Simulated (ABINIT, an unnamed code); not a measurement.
Planning a run of ABINIT 10.8.3 on AgBr (Bromargyrite). The input:

```
acell 3*1.0 Angstrom
rprim 
  0.000000000000 2.887250000000 2.887250000000
  2.887250000000 0.000000000000 2.887250000000
  2.887250000000 2.887250000000 0.000000000000
ntypat 2
znucl 47 35
natom 2
typat 1 2
xred 
  0.000000000000 0.000000000000 0.000000000000
  0.500000000000 0.500000000000 0.500000000000
pp_dirpath "pseudos"
pseudos "Ag.upf, Br.upf"
ecut 37
ngkpt 4 4 4
nshiftk 1
shiftk 0 0 0
kptopt 1
chksymbreak 0
istwfk *1
occopt 1
irdwfk 1
optdriver 99
bs_calctype 1
mbpt_sciss 0.926 eV
bs_loband 6
nband 15
bs_exchange_term 1
bs_coulomb_term 11
bs_coupling 0
bs_algorithm 1
bs_freq_mesh 0 9 0.05 eV
zcut 0.15 eV
ecuteps 4
ecutwfn 18.5
inclvkb 2
irdscr 1
indata_prefix "in"
outdata_prefix "out"
tmpdata_prefix "tmp"
```

```sh
OMP_NUM_THREADS=1 mpirun -n 8 abinit run.abi > log
```

**Question.** How long will it take on 8 MPI ranks of Arm Neoverse V2, shared host, and how much memory?

It took 16 s; on shared hardware allow 8 s to 32 s. Peak host memory was 0.72 GiB.

The kernel grows as the square of the matrix size, and full diagonalisation as its cube.

[Paths, hosts, dates, memory and timing lines, banners, echoed tables and standing remarks are left out of the program output.]

[Logs are printed without paths, hosts, clocks, repeated set-up lines and the standing remarks that a program may print on its own settings, such as how far it seeks lower states.]

[Runs of the session that timed out or met a known fault of the program may be left out.]

[Hosts, paths, dates, database ids (printed as entryN), source tags and the programs' standing remarks are cut or masked in the printed files.]

[G0W0 gaps are taken among the corrected bands and points alone; a level outside them can change the order at an edge.]

[Where the unnamed code stands beside ABINIT at settings called matched, ABINIT's density can come from a denser mesh and the files from another edition; pairs whose starting gaps differed by over 0.03 eV were left out, so agreement reads better than it is.]
